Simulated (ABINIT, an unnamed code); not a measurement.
## Nd (Neodymium): heat capacity C_V against temperature, fitted and tested on a withheld row

This is not the structure that Nd takes at ambient pressure and room temperature; it is a model or a phase of other conditions.

System: Nd (Neodymium), 2 Nd in the cell, space group P6_3/mmc. Cell as run: a = 3.712, b = 3.712, c = 5.975 Å, angles 90.0, 90.0, 120.0°, 2 atoms.

Method: DFT PBE, scalar-relativistic, plane waves, PseudoDojo norm-conserving, 4f in core pseudopotentials (ABINIT 10.8.3). Settings shared by all rows: cutoff 22 Ha, 9×9×6 k-mesh, nonlocal form Legendre, Gaussian occupations, smearing width 0.01 Ha, 3×3×2 q-mesh, DOS mesh 14×14×8. The files freeze the 4f shell of Nd into the core, so its moment is left out. These are harmonic frequencies at zero temperature: anharmonic shifts and linewidths and thermal expansion are left out. Spin-orbit coupling is left out, which can matter for the heavy elements here. The 4f electrons are frozen in the core as for a trivalent ion, so their moments and any magnetic order are left out. Electron-phonon sums were run after this but are left out, since no second program bore their λ out within 30 %; a λ that a log prints is not taken as a result.

Harmonic thermodynamic functions per atom, summed over the density of states scaled to three modes an atom; melting is ignored.

Computed values, one withheld:

```tsv
temperature (K)	heat capacity C_V (J/mol-atom/K)
0	0.00
50	18.18
100	22.93
200	24.42
300	?
400	24.81
500	24.86
600	24.88
700	24.90
800	24.91
900	24.92
1000	24.92
```

**Question.** Fit the rows given and predict the heat capacity C_V at temperature = 300 K.

**Law.** At high temperature the harmonic heat capacity approaches 3R as C_V = 3R (1 − Θ²/20T² + b/T⁴), a parabola in 1/T², with Θ the second-moment Debye temperature. Only rows above 0.85 × 3R are used. In symbols, C_V = c0 + c1 w + c2 w², w = 10⁴/T², with heat capacity C_V in J/mol-atom/K.

**Fit.** Least squares on 9 rows gives c0 = 24.9427, c1 = -2.1181 and c2 = 0.10535.

```tsv
temperature (K)	w	computed	fit	computed − fit
100	1	22.93	22.930	0.000
200	0.25	24.42	24.420	0.000
400	0.0625	24.81	24.811	-0.001
500	0.04	24.86	24.858	0.002
600	0.027778	24.88	24.884	-0.004
700	0.020408	24.90	24.900	0.000
800	0.015625	24.91	24.910	0.000
900	0.012346	24.92	24.917	0.003
1000	0.01	24.92	24.922	-0.002
```

The intercept, 24.94, stands against 3R = 24.94 J/(mol K). From the linear term, Θ = √(−20 × 10⁴ c1 / c0) = 130 K.

**Prediction.** At temperature = 300 K, w = 0.11111, so the law predicts 24.709 J/mol-atom/K. The computed value is 24.71 J/mol-atom/K, within one unit of its last digit of the prediction. The row lies between fitted rows, so this is an interpolation. The miss is of the size of the rounding of the printed values.

Wall times in the study that this comes from, which may hold more runs than are used here (ABINIT, PBE, Nd, 2 atoms, k-mesh 9×9×6, cutoff 22 Ha), on shared hosts:

| run | q-mesh | hardware | wall time |
| --- | --- | --- | --- |
| single point | – | 16 MPI ranks of Arm Neoverse V2 | 5.2 s |
| phonons by linear response | 3×3×2 | 16 MPI ranks of Arm Neoverse V2 | 6.7 min |
| phonon density of states | 3×3×2 | 1 thread of Arm Neoverse V2 | 0.54 s |

Each time is that of one step. Some steps read the files of earlier runs, which need not all be listed here.

[Host names and launcher messages were left out of these logs when they were recorded.]

[Logs are printed without paths, hosts, clocks, repeated set-up lines and the standing remarks that a program may print on its own settings, such as how far it seeks lower states.]

[Hosts, paths, dates, database ids (printed as entryN), source tags and the programs' standing remarks are cut or masked in the printed files.]
